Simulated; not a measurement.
**The substitutional impurity La_Mg in MgF2 (P4_2/mnm) at charge −1**

Wanted: the geometry of La_Mg at charge −1 in MgF2 (P4_2/mnm), and the states that it brings. We take a cell of 72 host atoms with 1 Mg taken out and 1 La put in.

Calculated with an electronic-structure code; plane-wave PAW DFT, PBEsol; relaxation and single points of a defect supercell at fixed charge in a uniform background.

## (1) Set-up

The cell holds 72 atoms: 23 Mg, 48 F and 1 La. Its edges and angles: a = 9.279 Å, b = 9.279 Å, c = 9.191 Å, α = 90.0°, β = 90.0°, γ = 90.0°. It derives from MgF2 (space group P4_2/mnm). Nearest the centre at fractional (0.500, 0.500, 0.667): La68 at 0.00 Å, F15 at 1.99 Å, F71 at 1.99 Å, F28 at 2.00 Å, F54 at 2.00 Å, F34 at 2.00 Å, F48 at 2.00 Å, Mg62 at 3.06 Å. The cell carries charge −1.

Coordinates:

```xyz
72
Lattice="9.2787 0.0000 0.0000 0.0000 9.2787 0.0000 0.0000 0.0000 9.1909" Properties=species:S:1:pos:R:3 pbc="T T T"
Mg    2.3197    2.3197    1.5318
Mg    0.0000    0.0000    0.0000
F     3.2315    3.2315    0.0000
F     3.7276    0.9118    1.5318
F     1.4079    1.4079    0.0000
F     0.9118    3.7276    1.5318
Mg    2.3197    2.3197    4.5955
Mg    0.0000    0.0000    3.0636
F     3.2315    3.2315    3.0636
F     3.7276    0.9118    4.5955
F     1.4079    1.4079    3.0636
F     0.9118    3.7276    4.5955
Mg    2.3197    2.3197    7.6591
Mg    0.0000    0.0000    6.1273
F     3.2315    3.2315    6.1273
F     3.7276    0.9118    7.6591
F     1.4079    1.4079    6.1273
F     0.9118    3.7276    7.6591
Mg    2.3197    6.9591    1.5318
Mg    0.0000    4.6394    0.0000
F     3.2315    7.8709    0.0000
F     3.7276    5.5512    1.5318
F     1.4079    6.0472    0.0000
F     0.9118    8.3669    1.5318
Mg    2.3197    6.9591    4.5955
Mg    0.0000    4.6394    3.0636
F     3.2315    7.8709    3.0636
F     3.7276    5.5512    4.5955
F     1.4079    6.0472    3.0636
F     0.9118    8.3669    4.5955
Mg    2.3197    6.9591    7.6591
Mg    0.0000    4.6394    6.1273
F     3.2315    7.8709    6.1273
F     3.7276    5.5512    7.6591
F     1.4079    6.0472    6.1273
F     0.9118    8.3669    7.6591
Mg    6.9591    2.3197    1.5318
Mg    4.6394    0.0000    0.0000
F     7.8709    3.2315    0.0000
F     8.3669    0.9118    1.5318
F     6.0472    1.4079    0.0000
F     5.5512    3.7276    1.5318
Mg    6.9591    2.3197    4.5955
Mg    4.6394    0.0000    3.0636
F     7.8709    3.2315    3.0636
F     8.3669    0.9118    4.5955
F     6.0472    1.4079    3.0636
F     5.5512    3.7276    4.5955
Mg    6.9591    2.3197    7.6591
Mg    4.6394    0.0000    6.1273
F     7.8709    3.2315    6.1273
F     8.3669    0.9118    7.6591
F     6.0472    1.4079    6.1273
F     5.5512    3.7276    7.6591
Mg    6.9591    6.9591    1.5318
Mg    4.6394    4.6394    0.0000
F     7.8709    7.8709    0.0000
F     8.3669    5.5512    1.5318
F     6.0472    6.0472    0.0000
F     5.5512    8.3669    1.5318
Mg    6.9591    6.9591    4.5955
Mg    4.6394    4.6394    3.0636
F     7.8709    7.8709    3.0636
F     8.3669    5.5512    4.5955
F     6.0472    6.0472    3.0636
F     5.5512    8.3669    4.5955
Mg    6.9591    6.9591    7.6591
La    4.6394    4.6394    6.1273
F     7.8709    7.8709    6.1273
F     8.3669    5.5512    7.6591
F     6.0472    6.0472    6.1273
F     5.5512    8.3669    7.6591
```

Known beforehand: the electronic dielectric constant, (2.03, 2.03, 2.06), and the static one, (5.73, 5.73, 4.84), from a response run on this crystal (DFPT, PBEsol) at that run's own cell.

The cell's shortest repeat is 9.2 Å.

## (2) Geometry, PBEsol

Random displacements of about 0.05 Å break the site symmetry at the start, so that the relaxation can reach a distorted minimum if there is one. Forces are taken at one point at (¼, ¼, ¼). The cell holds 1 electron more than the neutral one, with a uniform background that keeps it neutral on the whole.

Contents of qm1.relax/input.yaml:

```yaml
crystal:
  lattice:
    - [4.63936861, 0.0, 0.0]
    - [0.0, 4.63936861, 0.0]
    - [0.0, 0.0, 3.06364118]
  atoms:
    - { symbol: Mg, position: [0.5, 0.5, 0.5] }
    - { symbol: Mg, position: [0.0, 0.0, 0.0] }
    - { symbol: F, position: [0.69653738, 0.69653738, 0.0] }
    - { symbol: F, position: [0.80346262, 0.19653738, 0.5] }
    - { symbol: F, position: [0.30346262, 0.30346262, 0.0] }
    - { symbol: F, position: [0.19653738, 0.80346262, 0.5] }
  supercell: [2, 2, 3]
  defects: [{ substitution: { at: 67, symbol: La } }]
total_charge: -1
basis:
  ecutwfc: 420
  xc_grid: 2
hamiltonian:
  xc: pbesol
  pseudopotentials: { kind: paw, paw: { folder: soft_1 }, xc_functional: pbe }
kpoints:
  mp_grid: { grid: [1, 1, 1], shift: [0.25, 0.25, 0.25] }
scf:
  occupations: { method: fixed }
  max_iter: 80
output:
  forces: true
  charged_corrections: { epsilon: [2.03, 2.03, 2.06], static_epsilon: [5.73, 5.73, 4.84] }
relax:
  f_tol: 0.02
  max_steps: 80
  random_displacement: { amplitude: 0.05, seed: 1276 }
checkpoint:
  write: "../qm1.relax.run"
  compress: false
  write_wavefunctions: true
  write_every: 100000
```

The run is started by

```bash
> dft run input.yaml --threads 4 --pin off --max-ram 7536MiB --backend cpu --events-out ev --progress --plain --runs-dir out
```

Numbers of over 12 decimals in the logs are rounded to 6 here.

The program printed:

```text
[... repeated set-up lines and file paths are left out, and long positions are rounded to six places ...]
Engine: dft, aarch64-unknown-linux-gnu
Pseudopotentials: kind: paw
Pseudopotential: Mg, paw, valence charge 10, recommended cutoff 420 eV (normal), soft_1/Mg.paw
Pseudopotential: F, paw, valence charge 7, recommended cutoff 420 eV (normal), soft_1/F.paw
Pseudopotential: La, paw, valence charge 11, recommended cutoff 420 eV (normal), soft_1/La.paw
Functional definition: PBEsol
  exchange = pbesol_x
  correlation = pbesol_c
Crystal: 72 atoms, lattice volume = 791.292 Å³
Basis set: ecut = 420 eV, 15483 PW (Γ), exchange–correlation on 128×128×128 points (8 copies of the dense FFT grid, shifted against one another)
Bands: 361, of which v1, the nominal top of the filled ones, is band 289 counted from 1 (288 counted from 0)
Symmetry: 1 space group operations
k-points: 1
Non-local potential: Mg, projectors of the file, l = 0: 3, l = 1: 2, l = 2: 1
Non-local potential: F, projectors of the file, l = 0: 2, l = 1: 2, l = 2: 1
Non-local potential: La, projectors of the file, l = 0: 3, l = 1: 2, l = 2: 2, l = 3: 3
PAW form: soft (Blöchl's): semilocal exchange-correlation on the pseudo side does not see the compensation charge
PAW frozen core: Mg, regenerated for the run's functional, and the local potential with it (the file was generated under x = pbe(κ = 0.804, μ = 0.219515), c = pbe(β = 0.066725))
PAW frozen core: F, regenerated for the run's functional, and the local potential with it (the file was generated under x = pbe(κ = 0.804, μ = 0.219515), c = pbe(β = 0.066725))
PAW frozen core: La, regenerated for the run's functional, and the local potential with it (the file was generated under x = pbe(κ = 0.804, μ = 0.219515), c = pbe(β = 0.066725))
PAW one-centre angular grid: Mg, 110 points (default); XC on 64 Gauss nodes
PAW one-centre angular grid: F, 110 points (default); XC on 64 Gauss nodes
PAW one-centre angular grid: La, 590 points (default); XC on 64 Gauss nodes
Initial density: superposition of atomic densities (chi_scale 0.1, normalization cell, long waves kept (reshape's long-wave potential 0.19 eV rms))
Initial wavefunctions: pseudopotential atomic-orbital guess
Functional: x = pbesol(κ = 0.804, μ = 0.123457), c = pbesol(β = 0.046)
SCF iter   1: F=—  HF=-88701.828787 eV  |F-HF|=—  |Δ(HF+E_count)|=         —  Δρ=1.47e-1  dr2=1.95e2  ethr=3.10e-3  ⟨swp⟩=4.0  Hψ=1061  notcnv=0  defer=69
preconditioner: auto → Resta (q_TF=auto, 2.589 Å⁻¹)  ε∞=3.3  [insulator: Δε(μ)=0.311 eV  Ē_g=17.160 eV  n_scr=250 (ndim 8)  ℏωp=26.1 eV  f_vac=0.002  ε∞_Penn≈3.3]
SCF iter   2: F=—  HF=-88670.722971 eV  |F-HF|=—  |Δ(HF+E_count)|=    3.11e1  Δρ=6.39e-2  dr2=2.84e1  ethr=3.10e-3  ⟨swp⟩=4.0  Hψ=816  notcnv=0  defer=67
SCF iter   3: F=—  HF=-88664.146846 eV  |F-HF|=—  |Δ(HF+E_count)|=    6.58e0  Δρ=3.56e-2  dr2=9.96e0  ethr=3.10e-3  ⟨swp⟩=2.0  Hψ=587  notcnv=0  defer=68
SCF iter   4: F=—  HF=-88661.103481 eV  |F-HF|=—  |Δ(HF+E_count)|=    3.04e0  Δρ=1.28e-2  dr2=9.88e-1  ethr=1.72e-3  ⟨swp⟩=5.0  Hψ=603  notcnv=0  defer=67
SCF iter   5: F=—  HF=-88660.893719 eV  |F-HF|=—  |Δ(HF+E_count)|=   2.10e-1  Δρ=5.78e-3  dr2=3.43e-1  ethr=1.71e-4  ⟨swp⟩=2.0  Hψ=590  notcnv=0  defer=65
SCF iter   6: F=—  HF=-88660.794384 eV  |F-HF|=—  |Δ(HF+E_count)|=   9.93e-2  Δρ=1.68e-3  dr2=1.36e-2  ethr=5.93e-5  ⟨swp⟩=5.0  Hψ=525  notcnv=0  defer=70
SCF iter   7: F=—  HF=-88660.792366 eV  |F-HF|=—  |Δ(HF+E_count)|=   2.02e-3  Δρ=6.22e-4  dr2=2.60e-3  ethr=2.35e-6  ⟨swp⟩=2.0  Hψ=584  notcnv=0  defer=70
SCF iter   8: F=—  HF=-88660.794306 eV  |F-HF|=—  |Δ(HF+E_count)|=   1.94e-3  Δρ=1.50e-4  dr2=1.15e-4  ethr=4.50e-7  ⟨swp⟩=3.0  Hψ=497  notcnv=0  defer=70
SCF iter   9: F=—  HF=-88660.794311 eV  |F-HF|=—  |Δ(HF+E_count)|=   5.09e-6  Δρ=5.03e-5  dr2=1.74e-5  ethr=1.98e-8  ⟨swp⟩=3.0  Hψ=491  notcnv=0  defer=70
SCF iter  10: F=-88660.794312 eV  HF=-88660.794317 eV  |F-HF|=5.82e-6  |Δ(HF+E_count)|=   6.58e-6  Δρ=4.10e-5  dr2=7.70e-6  ethr=1.73e-9  ⟨swp⟩=5.0  Hψ=1331  notcnv=0
SCF 1 converged in 10 iterations: F = -88660.794312 eV  dr2 = 7.70e-6
  greatest PAW one-centre occupation: 1.000 electrons in one spin orbital (limit 2), on the Mg atom at site 43 (counted from 0), in its partial waves of l = 0
relax step   1: F+E_penalty+E_count = -88660.79431158 eV  Δ(F+E_penalty+E_count) = +0.000e0 eV  max|allowed force component| = 6.516e0 eV/Å  Δτ_max = 0.0000 Å  (10 SCF iters, dr2 threshold 1.00e-5 eV, accepted)
[... the SCF cycles and remarks between the steps are left out from here to the last step ...]
relax step   2: F+E_penalty+E_count = -88665.98872228 eV  Δ(F+E_penalty+E_count) = -5.194e0 eV  max|allowed force component| = 1.696e0 eV/Å  Δτ_max = 0.1982 Å  (16 SCF iters, dr2 threshold 1.00e-4 eV, accepted)
relax step   3: F+E_penalty+E_count = -88666.96757619 eV  Δ(F+E_penalty+E_count) = -9.789e-1 eV  max|allowed force component| = 1.659e0 eV/Å  Δτ_max = 0.2000 Å  (20 SCF iters, dr2 threshold 1.00e-4 eV, accepted)
relax step   4: F+E_penalty+E_count = -88667.21554191 eV  Δ(F+E_penalty+E_count) = -2.480e-1 eV  max|allowed force component| = 5.048e-2 eV/Å  Δτ_max = 0.0970 Å  (26 SCF iters, dr2 threshold 1.00e-4 eV, accepted)
relax step   5: F+E_penalty+E_count = -88667.21559429 eV  Δ(F+E_penalty+E_count) = -5.237e-5 eV  max|allowed force component| = 5.195e-2 eV/Å  Δτ_max = 0.0000 Å  (7 SCF iters, accepted)
relax step   6: F+E_penalty+E_count = -88667.21820816 eV  Δ(F+E_penalty+E_count) = -2.614e-3 eV  max|allowed force component| = 2.907e-2 eV/Å  Δτ_max = 0.0306 Å  (11 SCF iters, accepted)
relax step   7: F+E_penalty+E_count = -88667.22113439 eV  Δ(F+E_penalty+E_count) = -2.926e-3 eV  max|allowed force component| = 2.430e-2 eV/Å  Δτ_max = 0.0528 Å  (22 SCF iters, accepted)
relax step   8: F+E_penalty+E_count = -88667.22270789 eV  Δ(F+E_penalty+E_count) = -1.573e-3 eV  max|allowed force component| = 1.481e-2 eV/Å  Δτ_max = 0.0360 Å  (14 SCF iters, accepted)
relax step   9: F+E_penalty+E_count = -88667.22143832 eV  Δ(F+E_penalty+E_count) = +1.270e-3 eV  max|allowed force component| = 5.574e-2 eV/Å  Δτ_max = 0.0685 Å  (14 SCF iters, rejected (line search))
SCF iter   1: F=—  HF=-88667.237216 eV  |F-HF|=—  |Δ(HF+E_count)|=         —  Δρ=2.63e-3  dr2=7.93e-2  ethr=3.97e-4  ⟨swp⟩=4.0  Hψ=659  notcnv=0  defer=63
SCF iter   2: F=—  HF=-88667.239017 eV  |F-HF|=—  |Δ(HF+E_count)|=   1.80e-3  Δρ=2.16e-2  dr2=5.67e0  ethr=1.37e-5  ⟨swp⟩=3.0  Hψ=540  notcnv=0  defer=70
SCF iter   3: F=—  HF=-88667.303796 eV  |F-HF|=—  |Δ(HF+E_count)|=   6.48e-2  Δρ=4.44e-3  dr2=3.45e-1  ethr=1.37e-5  ⟨swp⟩=4.0  Hψ=515  notcnv=0  defer=70
SCF iter   4: F=—  HF=-88667.327999 eV  |F-HF|=—  |Δ(HF+E_count)|=   2.42e-2  Δρ=5.02e-3  dr2=3.51e-1  ethr=1.37e-5  ⟨swp⟩=3.0  Hψ=516  notcnv=0  defer=64
SCF iter   5: F=—  HF=-88667.306813 eV  |F-HF|=—  |Δ(HF+E_count)|=   2.12e-2  Δρ=4.68e-3  dr2=2.67e-1  ethr=1.37e-5  ⟨swp⟩=3.0  Hψ=393  notcnv=0  defer=69
SCF iter   6: F=—  HF=-88667.269592 eV  |F-HF|=—  |Δ(HF+E_count)|=   3.72e-2  Δρ=3.78e-3  dr2=1.67e-1  ethr=1.37e-5  ⟨swp⟩=3.0  Hψ=506  notcnv=0  defer=70
SCF iter   7: F=—  HF=-88667.239914 eV  |F-HF|=—  |Δ(HF+E_count)|=   2.97e-2  Δρ=2.76e-3  dr2=8.93e-2  ethr=1.37e-5  ⟨swp⟩=3.0  Hψ=506  notcnv=0  defer=70
SCF iter   8: F=—  HF=-88667.221863 eV  |F-HF|=—  |Δ(HF+E_count)|=   1.81e-2  Δρ=8.43e-4  dr2=8.02e-3  ethr=1.37e-5  ⟨swp⟩=3.0  Hψ=505  notcnv=0  defer=70
SCF iter   9: F=—  HF=-88667.417088 eV  |F-HF|=—  |Δ(HF+E_count)|=   1.95e-1  Δρ=4.61e-2  dr2=2.55e1  ethr=1.39e-6  ⟨swp⟩=3.0  Hψ=506  notcnv=0  defer=70  recentre
SCF iter  10: F=—  HF=-88667.223572 eV  |F-HF|=—  |Δ(HF+E_count)|=   1.94e-1  Δρ=1.48e-3  dr2=2.67e-2  ethr=1.39e-6  ⟨swp⟩=3.0  Hψ=505  notcnv=0  defer=70
SCF iter  11: F=—  HF=-88667.221959 eV  |F-HF|=—  |Δ(HF+E_count)|=   1.61e-3  Δρ=8.87e-4  dr2=9.44e-3  ethr=1.39e-6  ⟨swp⟩=2.0  Hψ=587  notcnv=0  defer=68
SCF iter  12: F=—  HF=-88667.222540 eV  |F-HF|=—  |Δ(HF+E_count)|=   5.82e-4  Δρ=1.18e-3  dr2=1.69e-2  ethr=1.39e-6  ⟨swp⟩=2.0  Hψ=301  notcnv=0  defer=67
SCF iter  13: F=—  HF=-88667.221629 eV  |F-HF|=—  |Δ(HF+E_count)|=   9.12e-4  Δρ=5.89e-4  dr2=4.11e-3  ethr=1.39e-6  ⟨swp⟩=2.0  Hψ=301  notcnv=0  defer=67
SCF iter  14: F=—  HF=-88667.221499 eV  |F-HF|=—  |Δ(HF+E_count)|=   1.30e-4  Δρ=4.09e-4  dr2=1.98e-3  ethr=7.11e-7  ⟨swp⟩=2.0  Hψ=301  notcnv=0  defer=66
SCF iter  15: F=—  HF=-88667.221608 eV  |F-HF|=—  |Δ(HF+E_count)|=   1.09e-4  Δρ=6.18e-4  dr2=4.57e-3  ethr=3.43e-7  ⟨swp⟩=2.0  Hψ=301  notcnv=0  defer=67  recentre
SCF iter  16: F=—  HF=-88667.221397 eV  |F-HF|=—  |Δ(HF+E_count)|=   2.11e-4  Δρ=1.48e-4  dr2=2.58e-4  ethr=3.43e-7  ⟨swp⟩=2.0  Hψ=301  notcnv=0  defer=67
SCF iter  17: F=—  HF=-88667.221417 eV  |F-HF|=—  |Δ(HF+E_count)|=   2.03e-5  Δρ=4.92e-5  dr2=3.03e-5  ethr=4.46e-8  ⟨swp⟩=2.0  Hψ=498  notcnv=0  defer=62
SCF iter  18: F=—  HF=-88667.223240 eV  |F-HF|=—  |Δ(HF+E_count)|=   1.82e-3  Δρ=5.12e-5  dr2=3.12e-5  ethr=5.24e-9  ⟨swp⟩=2.0  Hψ=496  notcnv=0  defer=62
SCF iter  19: F=-88667.223239 eV  HF=-88667.223239 eV  |F-HF|=6.93e-9  |Δ(HF+E_count)|=   1.04e-6  Δρ=1.73e-6  dr2=2.17e-8  ethr=1.73e-11  ⟨swp⟩=4.0  Hψ=1167  notcnv=0
SCF 10 converged in 19 iterations: F = -88667.223239 eV  dr2 = 2.17e-8
relax step  10: F+E_penalty+E_count = -88667.22323931 eV  Δ(F+E_penalty+E_count) = -5.314e-4 eV  max|allowed force component| = 9.286e-3 eV/Å  Δτ_max = 0.0203 Å  (19 SCF iters, accepted)
NSCF: frozen V_eff on 1 k-points
the band table was solved once a step of the walk had ended and its energy, with any forces and stress, was formed, with the checks that follow a solve (1459 applications of the Hamiltonian). They found nothing against the state; [...]
SCF converged after 19 iterations
Free energy (F): -88667.223239 eV
Harris-Foulkes:  -88667.223239 eV  (|F-HF|=6.93e-9)
Internal energy: -88667.223239 eV  (E = F + TS)
E sigma→0 (E₀):  -88667.223239 eV
Fermi energy:    9.959073 eV
--- Per-component energies (eV) ---
  E_band       = -9408.321264
  E_kinetic    = 11397.279143
  E_local      = -65177.475683  (includes V_loc(G=0)·N_el)
  E_nonlocal   = 8787.095298
  E_hartree    = 22910.596254
  E_xc         = -4438.315511
  E_vxc        = -5694.934545  (∫ρ·V_xc dr)
  E_paw        = -21514.178629  (= ΣΔE_a)
  E_vpaw       = -4541.507251  (= ΣTr[D̂ρ^β])
  E_aug_tail   = 0.028772  (compensation charges beyond the density's cutoff)
  E_ewald      = -40635.813000
  E_core_change = 3.560117  (= ΣΔE_core)
  E_smearing   = -0.000000  (= −TS)
  E_closure    = 0.000000  (closes the sum)
  E_deformation_potential = -13.399421  (in the stress; not in F)
  Σ components = -88667.223239   (vs F -88667.223239, Δ=0.00e0)
--- Forces (eV/Å), atoms counted from 1 ---
  atom   1  Mg    -0.00139559    -0.00363100     0.00038425
  atom   2  Mg    -0.00224873     0.00018931     0.00078557
  [... 12 atoms left out ...]
  atom  15  F     -0.00595075    -0.00928605    -0.00153631
  [... 12 atoms left out ...]
  atom  28  F     -0.00047294    -0.00030608    -0.00500318
  [... 5 atoms left out ...]
  atom  34  F      0.00003958     0.00010697     0.00515391
  atom  35  F      0.00105017     0.00400404    -0.00030825
  [... 12 atoms left out ...]
  atom  48  F      0.00305448    -0.00133185    -0.00574217
  [... 5 atoms left out ...]
  atom  54  F      0.00108879    -0.00287711     0.00536064
  [... 1 atom left out ...]
  atom  56  Mg    -0.00489086     0.00722792     0.00740420
  [... 5 atoms left out ...]
  atom  62  Mg    -0.00742522     0.00495405    -0.00864187
  [... 5 atoms left out ...]
  atom  68  La    -0.00572065     0.00554047     0.00058936
  [... 2 atoms left out ...]
  atom  71  F      0.00913924     0.00576190     0.00126480
  [... 1 atom left out ...]
  max |Σ_I F_I| component: 2.80e-5 eV/Å
--- Charged-cell corrections in eV (Makov–Payne, q = -1.000 e, ε = [5.730, 5.730, 4.840]) ---
  F (periodic)     = -88667.223239  (uncorrected; the corrections below are reported, never added to it)
  E_corr1          = +0.406973  (monopole, q²α_M/2ε̄L, of the cell on which ε is isotropic)
  F Makov-Payne    = -88666.816267  (F + E_corr1; no measured alignment; for a localised charge, not one spread in a band: unchecked)
  no potential alignment in this run, which stands beside a crystal: run the host's input off dft write-host-input, and read the two finished runs by dft place-levels (neither reads a slab, a wire or a sheet, whose cell leaves a vacuum)
--- Band table (eV) ---
  k-point 0: bands = ["-67.8470", "-67.8469", "-67.8425", "-67.8422", [... 353 left out ...] "17.7464", "17.9073", "17.9428", "17.9716"]
--- Relaxed structure (10 steps of the walk, 9 accepted, 0 SCFs on fresh bases) ---
  F+E_penalty+E_count = -88667.22323931 eV   max|allowed force component| = 9.286e-3 eV/Å
  atoms:
    - { symbol: Mg, position: [0.251455, 0.251393, 0.166724] }
    - { symbol: Mg, position: [0.000537, -0.000343, 0.002826] }
    [... 12 atoms left out ...]
    - { symbol: F, position: [0.326954, 0.330116, 0.666306] }
    [... 12 atoms left out ...]
    - { symbol: F, position: [0.394466, 0.604462, 0.464214] }
    [... 5 atoms left out ...]
    - { symbol: F, position: [0.395565, 0.605568, 0.869911] }
    - { symbol: F, position: [0.153044, 0.650882, 0.667159] }
    [... 12 atoms left out ...]
    - { symbol: F, position: [0.604759, 0.392505, 0.463445] }
    [... 5 atoms left out ...]
    - { symbol: F, position: [0.607367, 0.395115, 0.870688] }
    [... 1 atom left out ...]
    - { symbol: Mg, position: [0.500516, 0.499953, 0.015230] }
    [... 5 atoms left out ...]
    - { symbol: Mg, position: [0.499972, 0.499400, 0.318904] }
    [... 5 atoms left out ...]
    - { symbol: La, position: [0.501318, 0.498568, 0.667065] }
    [... 2 atoms left out ...]
    - { symbol: F, position: [0.669789, 0.672929, 0.667815] }
    [... 1 atom left out ...]
```

Run time: 4 min. Hardware: 4 threads of Arm Neoverse V1, shared host; peak memory 1.8 GiB.

Relaxation path:

| step | energy less that of the first step (eV) | largest force component (eV/Å) |
| --- | --- | --- |
| 1 | 0.0000 | 6.5157 |
| 2 | -5.1944 | 1.6956 |
| 3 | -6.1733 | 1.6586 |
| 4 | -6.4212 | 0.0505 |
| 5 | -6.4213 | 0.0520 |
| 6 | -6.4239 | 0.0291 |
| 7 | -6.4268 | 0.0243 |
| 8 | -6.4284 | 0.0148 |
| 9 | -6.4271 | 0.0557 |
| 10 | -6.4289 | 0.0093 |

Relaxation step 9 was tried and not accepted.

The atoms that moved most (Å, from the sites as typed, ahead of the random displacement, the mean shift of all atoms taken out):

| atom | dx | dy | dz | length |
| --- | --- | --- | --- | --- |
| F54 | 0.083 | -0.059 | 0.340 | 0.355 |
| F48 | 0.059 | -0.083 | -0.340 | 0.355 |
| F34 | -0.059 | 0.070 | 0.333 | 0.345 |
| F28 | -0.069 | 0.060 | -0.333 | 0.345 |
| F15 | -0.199 | -0.166 | -0.007 | 0.260 |
| F71 | 0.166 | 0.199 | 0.007 | 0.259 |
| Mg7 | -0.103 | -0.099 | -0.049 | 0.151 |
| Mg67 | 0.099 | 0.103 | 0.049 | 0.151 |

The largest force component ends at 0.0093 eV/Å, within the tolerance of 0.02 eV/Å. The energy fell by 6.43 eV, counted from the randomly displaced start.

Neighbours of La68 at the end:

| atom | distance (Å) |
| --- | --- |
| F15 | 2.250 |
| F71 | 2.250 |
| F48 | 2.322 |
| F54 | 2.322 |
| F34 | 2.329 |
| F28 | 2.329 |
| Mg62 | 3.200 |
| Mg56 | 3.200 |

(Continued in part 2 of 2.)

[Logs are printed without paths, hosts, clocks, repeated set-up lines and the standing remarks that a program may print on its own settings, such as how far it seeks lower states.]

[Hosts, paths, dates, database ids (printed as entryN), source tags and the programs' standing remarks are cut or masked in the printed files.]

[A defect's name tells the site on which it was built; relaxed atoms can leave that site.]

[For some hosts the program warned that the k-mesh of the response run may be too coarse for force constants and the static dielectric constant; such warnings are not shown here.]
